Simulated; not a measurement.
# TaC (Fm-3m) at temperature and pressure, part 4 of 4

How does compression alter the response of TaC to heat?

DFT RPBE, scalar-relativistic, plane waves, PAW.

So far, isothermal bulk modulus at 298 K (GPa): step 7 (the quasi-harmonic study, pressure 2 GPa) 308.

The database entry behind the starting cell differs from later determinations by our own check (0.1 to 0.3 % short, probably kX units), so it need not match the best structure at ambient conditions.

### 9. Phonons on strained cells, pressure 10 GPa (continued)

Quasi-harmonic; a, b, c are the run's own cell vectors. Expansion, by row:

```
T (K)  a (Å)  b (Å)  c (Å)  alpha (deg)  beta (deg)  gamma (deg)  cell volume (Å³/cell)  alpha_a (1e-6/K)  alpha_b (1e-6/K)  alpha_c (1e-6/K)  alpha_V (1e-6/K)  C_P (J/mol-atom/K)  C_V (J/mol-atom/K)  S (J/mol-atom/K)  B_T (GPa)  B_S (GPa)  Grueneisen  extrapolation  fit error (1e-6/K)
    0  3.152  3.152  3.152           60          60           60                  22.14                 0                 0                 0                 0                   0                   0                 0      349.1      349.1           -              0                   0
   50  3.152  3.152  3.152           60          60           60                  22.14              1.21              1.21              1.21              3.64               3.929               3.927             1.398      348.8        349       2.153              0                   0
  100  3.152  3.152  3.152           60          60           60                  22.14              2.74              2.74              2.74              8.23                9.17               9.154             5.994      347.9      348.5       2.084              0                   0
  150  3.153  3.153  3.153           60          60           60                  22.16              3.51              3.51              3.51             10.54               12.03               11.99             10.27      346.7      347.8       2.032              0                   0
  200  3.153  3.153  3.153           60          60           60                  22.17              4.16              4.16              4.16             12.48               14.61               14.54             14.09      345.3        347       1.978              0                   0
  250  3.154  3.154  3.154           60          60           60                  22.18              4.71              4.71              4.71             14.14               16.86               16.74              17.6      343.7        346       1.939              0                   0
298.1  3.155  3.155  3.155           60          60           60                   22.2              5.15              5.15              5.15             15.45               18.61               18.45             20.73      342.1      345.1       1.915              0                   0
  300  3.155  3.155  3.155           60          60           60                   22.2              5.16              5.16              5.16             15.49               18.67                18.5             20.84        342        345       1.914              0                   0
  350  3.156  3.156  3.156           60          60           60                  22.22              5.52              5.52              5.52             16.56               20.08               19.86             23.83      340.2      343.9       1.898              0                0.01
  400  3.156  3.156  3.156           60          60           60                  22.24               5.8               5.8               5.8             17.41               21.18                20.9             26.59      338.4      342.8       1.888              0                0.01
  450  3.157  3.157  3.157           60          60           60                  22.26              6.04              6.04              6.04             18.11               22.04               21.71             29.13      336.5      341.6       1.881              0                0.01
  500  3.158  3.158  3.158           60          60           60                  22.28              6.23              6.23              6.23             18.69               22.73               22.34             31.49      334.6      340.4       1.878              0                0.01
  550  3.159  3.159  3.159           60          60           60                   22.3              6.39              6.39              6.39             19.18               23.29               22.84             33.69      332.6      339.2       1.876              0                0.01
  600   3.16   3.16   3.16           60          60           60                  22.32              6.54              6.54              6.54             19.62               23.76               23.24             35.73      330.6      337.9       1.875              0                0.01
  650  3.161  3.161  3.161           60          60           60                  22.34              6.67              6.67              6.67                20               24.15               23.58             37.65      328.6      336.6       1.876              0                0.01
  700  3.162  3.162  3.162           60          60           60                  22.36              6.79              6.79              6.79             20.36                24.5               23.86             39.45      326.6      335.3       1.877              0                0.01
  750  3.164  3.164  3.164           60          60           60                  22.39               6.9               6.9               6.9             20.69                24.8               24.09             41.15      324.5      333.9       1.878              0                0.01
  800  3.165  3.165  3.165           60          60           60                  22.41                 7                 7                 7                21               25.07                24.3             42.76      322.4      332.6        1.88              0                0.01
  850  3.166  3.166  3.166           60          60           60                  22.43               7.1               7.1               7.1              21.3               25.31               24.47             44.29      320.3      331.2       1.883              0                0.01
  900  3.167  3.167  3.167           60          60           60                  22.46               7.2               7.2               7.2             21.59               25.53               24.63             45.74      318.1      329.8       1.886              0                0.01
  950  3.168  3.168  3.168           60          60           60                  22.48              7.29              7.29              7.29             21.87               25.74               24.77             47.13        316      328.4       1.889              0                0.01
 1000  3.169  3.169  3.169           60          60           60                  22.51              7.38              7.38              7.38             22.15               25.94               24.89             48.45      313.8      326.9       1.892              0                0.01
 1050   3.17   3.17   3.17           60          60           60                  22.53              7.48              7.48              7.48             22.43               26.12               25.01             49.73      311.6      325.5       1.896              0                0.01
 1100  3.172  3.172  3.172           60          60           60                  22.56              7.57              7.57              7.57              22.7                26.3               25.11             50.94      309.3        324       1.899              0                0.01
 1150  3.173  3.173  3.173           60          60           60                  22.58              7.66              7.66              7.66             22.98               26.48               25.21             52.12      307.1      322.5       1.903              0                0.01
 1200  3.174  3.174  3.174           60          60           60                  22.61              7.75              7.75              7.75             23.26               26.65                25.3             53.25      304.8        321       1.907              0                0.02
```

Table of expansion coefficient by temperature; values in 1e-6/K:

```
temperature (K)  volume  principal 1
              0       0            0
             50    3.64         1.21
            100    8.23         2.74
            200    12.5         4.16
            250    14.1         4.71
            298    15.4         5.15
            300    15.5         5.16
            350    16.6         5.52
            450    18.1         6.04
            500    18.7         6.23
            550    19.2         6.39
            600    19.6         6.54
            650      20         6.67
            700    20.4         6.79
            800      21            7
            850    21.3          7.1
            900    21.6          7.2
            950    21.9         7.29
           1000    22.1         7.38
           1100    22.7         7.57
           1150    23.0         7.66
           1200    23.3         7.75
```

Changing the pressure (2 → 10 GPa) takes the volume expansion at 298 K from 18.3 to 15.4 × 10⁻⁶/K and B_T from 308 to 342 GPa.

### 10. Results

```
settings of these figures                        : RPBE, 487.2 eV, k 16×16×16, q 4×4×4, 2 GPa
volume expansion coefficient at 298 K            : 18.27 1e-6/K
C_P at 298 K                                     : 19.03 J/mol-atom/K
entropy at 298 K                                 : 21.64 J/mol-atom/K
isothermal bulk modulus at 298 K                 : 307.7 GPa
Grüneisen parameter at 298 K                     : 2.047
volume at 298 K                                  : 11.38 Å³/atom
principal linear expansion coefficients at 298 K : 6.092, 6.092, 6.092 1e-6/K
```

**Reading.** Near room temperature and at 2 GPa TaC expands by 18.3 × 10⁻⁶/K in volume by RPBE, with C_P = 19.0 J/(mol K) per mole of atoms and B_T = 308 GPa. C_P at room temperature is 76 % of the classical 3R an atom, so the stiffest modes are still partly frozen out. In this metal the study includes the electrons' free energy, which adds a term that grows with temperature, so the heat capacities need not level off at 3R. Going from 2 to 10 GPa changes the volume expansion at 298 K from 18.3 to 15.4 × 10⁻⁶/K; since α = γC_V/(B V), it follows the bulk modulus (308 → 342 GPa) and the Grüneisen parameter (2.0 → 1.9). The PAW files were made for PBE and are used here under another functional, for which the program regenerates the frozen cores.

Measured cost of this study's runs, whether or not they are used above (RPBE, TaC, 2 atoms), all on 4 threads of Arm Neoverse V2, shared host:

| run | k-mesh | cutoff | q-mesh | runs | wall time |
| --- | --- | --- | --- | --- | --- |
| SCF | 8×8×8 | 420 eV | – | 1 | 0.38 s |
| cell relaxation | 8×8×8 | 420 eV | – | 1 | 1.1 s |
| cell relaxation | 16×16×16 | 420 eV | – | 4 | 2.6 to 4.5 s each |
| DFPT phonons and thermal expansion | 16×16×16 | 487.2 eV | 4×4×4 | 2 | 21 min each |

[Logs are printed without paths, hosts, clocks, repeated set-up lines and the standing remarks that a program may print on its own settings, such as how far it seeks lower states.]

[Hosts, paths, dates, database ids (printed as entryN), source tags and the programs' standing remarks are cut or masked in the printed files.]

[A step with changed settings may run another functional than the one named; its input shows which.]
